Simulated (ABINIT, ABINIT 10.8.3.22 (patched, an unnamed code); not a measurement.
# How the form of the self-energy moves the gap of LiBH4 (F-43m)

Wanted: the gap of LiBH4 (F-43m) under several approximations, with cost.

Program: ABINIT 10.8.3.22 (patched build). Level of theory: PBEsol and many-body steps on it, plane waves. Results are calculated unless marked as measured.

Most raw output is cut from this account.

## 1. The structure

Symmetry: F-43m, No. 216, cubic system. The conventional cell has a = 5.711 Å, b = 5.711 Å, c = 5.711 Å, α = 90.00°, β = 90.00°, γ = 90.00°. Nearest to Li lie 12 H at 2.37 Å. Nearest to B lie 4 H at 1.22 Å. Nearest to H lie 1 B at 1.22 Å. Farther neighbours are not listed.

As a file:

```cif
data_structure
_symmetry_space_group_name_H-M 'P 1'
_symmetry_Int_Tables_number 1
_cell_length_a 4.0380
_cell_length_b 4.0380
_cell_length_c 4.0380
_cell_angle_alpha 60.000
_cell_angle_beta 60.000
_cell_angle_gamma 60.000
_cell_volume 46.56
loop_
_atom_site_label
_atom_site_type_symbol
_atom_site_fract_x
_atom_site_fract_y
_atom_site_fract_z
_atom_site_occupancy
Li1 Li 0.00000 0.00000 0.00000 1
B2 B 0.50000 0.50000 0.50000 1
H3 H 0.37679 0.37679 0.37679 1
H4 H 0.86964 0.37679 0.37679 1
H5 H 0.37679 0.37679 0.86964 1
H6 H 0.37679 0.86964 0.37679 1
```

The cell and positions are those that the Materials Project relaxed with its own functionals (PBE, PBE+U or r2SCAN), kept fixed.

## 2. Empty states on the mesh, 4×4×4 mesh, 157 bands

This step: ABINIT 10.8.3.22 (patched build); DFT, PBEsol, plane waves, norm-conserving pseudopotentials.

The sums over transitions need many empty states on a uniform mesh; this step solves for them.

Input file run.abi:

```
acell 3*1.0 Angstrom
rprim 
  0.000000000000 2.855319000000 2.855319000000
  2.855319000000 0.000000000000 2.855319000000
  2.855319000000 2.855319000000 -0.000000000000
ntypat 3
znucl 3 5 1
natom 6
typat 1 2 3 3 3 3
xred 
  0.000000000000 0.000000000000 0.000000000000
  0.500000000000 0.500000000000 0.500000000000
  0.376786667500 0.376786667500 0.376786667500
  0.869639997500 0.376786667500 0.376786667500
  0.376786667500 0.376786667500 0.869639997500
  0.376786667500 0.869639997500 0.376786667500
pp_dirpath "pseudos"
pseudos "Li.upf, B.upf, H.upf"
ecut 34
ngkpt 4 4 4
nshiftk 1
shiftk 0 0 0
kptopt 1
chksymbreak 0
iscf -2
irdden 1
istwfk *1
nband 157
nbdbuf 14
tolwfr 1e-09
nstep 60
prtvol 0
indata_prefix "in"
outdata_prefix "out"
tmpdata_prefix "tmp"
```

Run with:

```bash
> abinit run.abi > log
```

Run time: 97 s. Hardware: 1 MPI rank of Arm Neoverse V2, shared host; peak memory 0.13 GiB.

Numbers from this step:

```
gap                                                           : 5.992 eV
k of the valence top                                          : 0, 0, 0
k of the conduction bottom                                    : 0.5, 0, 0
least direct gap                                              : 6.297 eV
k points computed                                             : 8
lowest point of the top converged band, above the valence top : 113.4688 eV
```

On this mesh the gap is 5.992 eV.

The density comes from a self-consistent run that is not shown.

## 3. Screening, 4×4×4 mesh, 61 bands, screening to 141.5 eV

The RPA dielectric matrix is built and inverted for each q.

This step: RPA screening on PBEsol, plane waves, norm-conserving pseudopotentials.

run.abi, as its differences from that of step 2:

```diff
@@ -24,10 +24,11 @@
 chksymbreak 0
-iscf -2
-irdden 1
 istwfk *1
-nband 157
-nbdbuf 14
-tolwfr 1e-09
-nstep 60
-prtvol 0
+occopt 1
+irdwfk 1
+optdriver 3
+nband 61
+ecuteps 5.2
+inclvkb 2
+awtr 1
+symchi 1
 indata_prefix "in"
```

Run with:

```bash
> abinit run.abi > log
```

Elapsed: 15 s, on 1 MPI rank; peak memory 0.24 GiB.

Numbers from this step:

* ε∞ with local fields, on this mesh, along the program's q direction: 2.896
* the same without local fields: 3.269
* plasma frequency: 17.21 eV
* plane waves in the screening matrix: 169

Local fields lower ε∞ by 11 %. On a Γ-centred mesh this coarse the value itself is usually too large, while a short band sum pulls it down.

## 4. G0W0, Godby-Needs plasmon pole

The self-energy is evaluated for the states that the input lists, and the levels follow from it, in one-shot runs by the linearised quasiparticle equation.

This step: G0W0 on PBEsol, plane waves, norm-conserving pseudopotentials.

run.abi, as its differences from that of step 3:

```diff
@@ -27,8 +27,17 @@
 irdwfk 1
-optdriver 3
+optdriver 4
 nband 61
+gwcalctyp 0
+ecutsigx 34
+symsigma 1
+nkptgw 2
+kptgw 
+  0.0000000000 0.0000000000 0.0000000000
+  0.5000000000 0.0000000000 0.0000000000
+bdgw 
+  3 9
+  4 8
 ecuteps 5.2
-inclvkb 2
-awtr 1
-symchi 1
+irdscr 1
+ppmodel 1
 indata_prefix "in"
```

Run with:

```bash
> abinit run.abi > log
```

Elapsed: 11 s, on 1 MPI rank; peak memory 0.25 GiB.

This step gave:

```
G0W0 gap on the points computed              : 8.454 eV
starting gap on the mesh                     : 5.992 eV
k of the valence top                         : 0, 0, 0
k of the conduction bottom                   : 0.5, 0, 0
Z at the valence top                         : 0.797
Z at the conduction bottom                   : 0.838
least direct G0W0 gap on the computed points : 8.789 eV
```

The gap on the mesh goes from 5.99 eV to 8.45 eV, a correction of +2.46 eV.

## 5. G0W0, Engel-Farid plasmon pole

run.abi, as its differences from that of step 4:

```diff
@@ -41,3 +41,3 @@
 irdscr 1
-ppmodel 1
+ppmodel 4
 indata_prefix "in"
```

Run with:

```bash
> abinit run.abi > log
```

The job ended after 5.4 s (1 MPI rank; peak memory 0.25 GiB).

This step gave:

* G0W0 gap on the points computed: 8.55 eV
* starting gap on the mesh: 5.992 eV
* k of the valence top: 0, 0, 0
* k of the conduction bottom: 0.5, 0, 0
* Z at the valence top: 0.81
* Z at the conduction bottom: 0.848
* least direct G0W0 gap on the computed points: 8.887 eV

Against G0W0 in ABINIT (4×4×4 mesh, 61 bands, screening to 141.5 eV, Godby-Needs plasmon pole), the gap moves by +0.096 eV.

## 6. G0W0, von der Linden-Horsch plasmon pole

run.abi, as its differences from that of step 5:

```diff
@@ -41,3 +41,3 @@
 irdscr 1
-ppmodel 4
+ppmodel 3
 indata_prefix "in"
```

Run with:

```bash
> abinit run.abi > log
```

Wall time 5.4 s (1 MPI rank); peak memory 0.25 GiB.

Numbers from this step:

| Item | Value |
| --- | --- |
| G0W0 gap on the points computed | 8.567 eV |
| starting gap on the mesh | 5.992 eV |
| k of the valence top | 0, 0, 0 |
| k of the conduction bottom | 0.5, 0, 0 |
| least direct G0W0 gap on the computed points | 8.917 eV |

Against G0W0 in ABINIT (4×4×4 mesh, 61 bands, screening to 141.5 eV, Godby-Needs plasmon pole), the gap moves by +0.113 eV.

## 7. One-shot COHSEX

This step: one-shot COHSEX on PBEsol, plane waves, norm-conserving pseudopotentials.

run.abi, as its differences from that of step 6:

```diff
@@ -29,3 +29,3 @@
 nband 61
-gwcalctyp 0
+gwcalctyp 7
 ecutsigx 34
@@ -41,3 +41,2 @@
 irdscr 1
-ppmodel 3
 indata_prefix "in"
```

Run with:

```bash
> abinit run.abi > log
```

Run time: 2.5 s. Hardware: 1 MPI rank; peak memory 0.2 GiB.

This step gave:

| Item | Value |
| --- | --- |
| quasiparticle gap on the points computed | 9.914 eV |
| starting gap on the mesh | 5.992 eV |
| k of the valence top | 0, 0, 0 |
| k of the conduction bottom | 0.5, 0, 0 |
| least direct quasiparticle gap on the computed points | 10.22 eV |

Against G0W0 in ABINIT (4×4×4 mesh, 61 bands, screening to 141.5 eV, Godby-Needs plasmon pole), the gap moves by +1.460 eV.

## 8. One-shot Hartree-Fock

This step: one-shot Hartree-Fock on PBEsol, plane waves, norm-conserving pseudopotentials.

run.abi, as its differences from that of step 7:

```diff
@@ -28,4 +28,4 @@
 optdriver 4
-nband 61
-gwcalctyp 7
+nband 9
+gwcalctyp 5
 ecutsigx 34
@@ -39,4 +39,4 @@
   4 8
-ecuteps 5.2
-irdscr 1
+ixc_sigma 40
+fftgw 31
 indata_prefix "in"
```

Run with:

```bash
> abinit run.abi > log
```

Elapsed: 2.3 s, on 1 MPI rank; peak memory 0.17 GiB.

Numbers from this step:

- quasiparticle gap on the points computed: 14.35 eV
- starting gap on the mesh: 5.992 eV
- k of the valence top: 0, 0, 0
- k of the conduction bottom: 0.5, 0, 0
- least direct quasiparticle gap on the computed points: 14.74 eV

Against G0W0 in ABINIT (4×4×4 mesh, 61 bands, screening to 141.5 eV, Godby-Needs plasmon pole), the gap moves by +5.898 eV.

## 9. Screening, 4×4×4 mesh, 61 bands, screening to 141.5 eV

This step: RPA screening on PBEsol, plane waves, norm-conserving pseudopotentials.

run.abi, as its differences from that of step 8:

```diff
@@ -27,16 +27,14 @@
 irdwfk 1
-optdriver 4
-nband 9
-gwcalctyp 5
-ecutsigx 34
-symsigma 1
-nkptgw 2
-kptgw 
-  0.0000000000 0.0000000000 0.0000000000
-  0.5000000000 0.0000000000 0.0000000000
-bdgw 
-  3 9
-  4 8
-ixc_sigma 40
-fftgw 31
+optdriver 3
+nband 61
+ecuteps 5.2
+inclvkb 2
+awtr 1
+symchi 1
+gwcalctyp 2
+nfreqre 16
+freqremax 40 eV
+nfreqim 8
+spmeth 1
+nomegasf 120
 indata_prefix "in"
```

Run with:

```bash
> abinit run.abi > log
```

It took 25 s on 1 MPI rank; peak memory 0.3 GiB.

Numbers from this step:

* ε∞ with local fields, on this mesh, along the program's q direction: 2.902
* the same without local fields: 3.277
* plasma frequency: 17.21 eV
* plane waves in the screening matrix: 169

## 10. G0W0, contour deformation

This step: G0W0 on PBEsol, plane waves, norm-conserving pseudopotentials.

run.abi, as its differences from that of step 9:

```diff
@@ -27,14 +27,16 @@
 irdwfk 1
-optdriver 3
+optdriver 4
 nband 61
+gwcalctyp 2
+ecutsigx 34
+symsigma 1
+nkptgw 2
+kptgw 
+  0.0000000000 0.0000000000 0.0000000000
+  0.5000000000 0.0000000000 0.0000000000
+bdgw 
+  3 9
+  4 8
 ecuteps 5.2
-inclvkb 2
-awtr 1
-symchi 1
-gwcalctyp 2
-nfreqre 16
-freqremax 40 eV
-nfreqim 8
-spmeth 1
-nomegasf 120
+irdscr 1
 indata_prefix "in"
```

Run with:

```bash
> abinit run.abi > log
```

The job ended after 7.9 s (1 MPI rank; peak memory 0.33 GiB).

Numbers from this step:

```
G0W0 gap on the points computed              : 8.466 eV
starting gap on the mesh                     : 5.992 eV
k of the valence top                         : 0, 0, 0
k of the conduction bottom                   : 0.5, 0, 0
least direct G0W0 gap on the computed points : 8.797 eV
```

Against G0W0 in ABINIT (4×4×4 mesh, 61 bands, screening to 141.5 eV, Godby-Needs plasmon pole), the gap moves by +0.012 eV.

## 11. Side by side

Times are wall times on 1 MPI rank of Arm Neoverse V2, shared host, good to a factor of about two. A run's time includes the screening step that it read.

```csv
run,mesh,bands,screening cutoff (eV),DFT gap (eV),gap on the mesh (eV),direct (eV),ε∞ used,time
"G0W0, Godby-Needs plasmon pole",4×4×4,61,141.5,5.992,8.454,8.789,2.90,26 s
"G0W0, Engel-Farid plasmon pole",4×4×4,61,141.5,5.992,8.550,8.887,2.90,20 s
"G0W0, von der Linden-Horsch plasmon pole",4×4×4,61,141.5,5.992,8.567,8.917,2.90,20 s
one-shot COHSEX,4×4×4,61,141.5,5.992,9.914,10.223,2.90,17 s
one-shot Hartree-Fock,4×4×4,-,-,5.992,14.352,14.739,-,2.3 s
"G0W0, contour deformation",4×4×4,61,141.5,5.992,8.466,8.797,2.90,33 s
```

## 12. Summary of results

| Property | Result |
| --- | --- |
| G0W0, Godby-Needs plasmon pole | 8.454 eV |
| G0W0, Engel-Farid plasmon pole | 8.550 eV |
| G0W0, von der Linden-Horsch plasmon pole | 8.567 eV |
| one-shot COHSEX | 9.914 eV |
| one-shot Hartree-Fock | 14.352 eV |
| G0W0, contour deformation | 8.466 eV |
| known limits | not at the basis limit; coarse k mesh |

In words: G0W0, Engel-Farid plasmon pole: +0.096 eV against G0W0, Godby-Needs plasmon pole. G0W0, von der Linden-Horsch plasmon pole: +0.113 eV against G0W0, Godby-Needs plasmon pole. One-shot COHSEX: +1.460 eV against G0W0, Godby-Needs plasmon pole. One-shot Hartree-Fock: +5.898 eV against G0W0, Godby-Needs plasmon pole. G0W0, contour deformation: +0.012 eV against G0W0, Godby-Needs plasmon pole. Bare exchange alone opens the gap to 14.35 eV; against G0W0, correlation takes back 5.90 eV. Static COHSEX lies above G0W0: it lacks the factor Z and overstates the Coulomb hole of the filled states. Bands and cutoff are finite, so the gap is not at the basis limit. The miss can reach some tenths of an eV and take either sign; the mesh is an error of its own. In the G0W0 runs levels were corrected at 2 k points alone, so a gap called «on the mesh» is the least over those, and an edge elsewhere would be missed. The 4×4×4 mesh is coarse for this cell, which bears on the long-range parts of exchange and screening.

[Paths, hosts, dates, memory and timing lines, banners, echoed tables and standing remarks are left out of the program output.]

[Logs are printed without paths, hosts, clocks, repeated set-up lines and the standing remarks that a program may print on its own settings, such as how far it seeks lower states.]

[Runs of the session that timed out or met a known fault of the program may be left out.]

[Hosts, paths, dates, database ids (printed as entryN), source tags and the programs' standing remarks are cut or masked in the printed files.]

[G0W0 gaps are taken among the corrected bands and points alone; a level outside them can change the order at an edge.]

[Where the unnamed code stands beside ABINIT at settings called matched, ABINIT's density can come from a denser mesh and the files from another edition; pairs whose starting gaps differed by over 0.03 eV were left out, so agreement reads better than it is.]
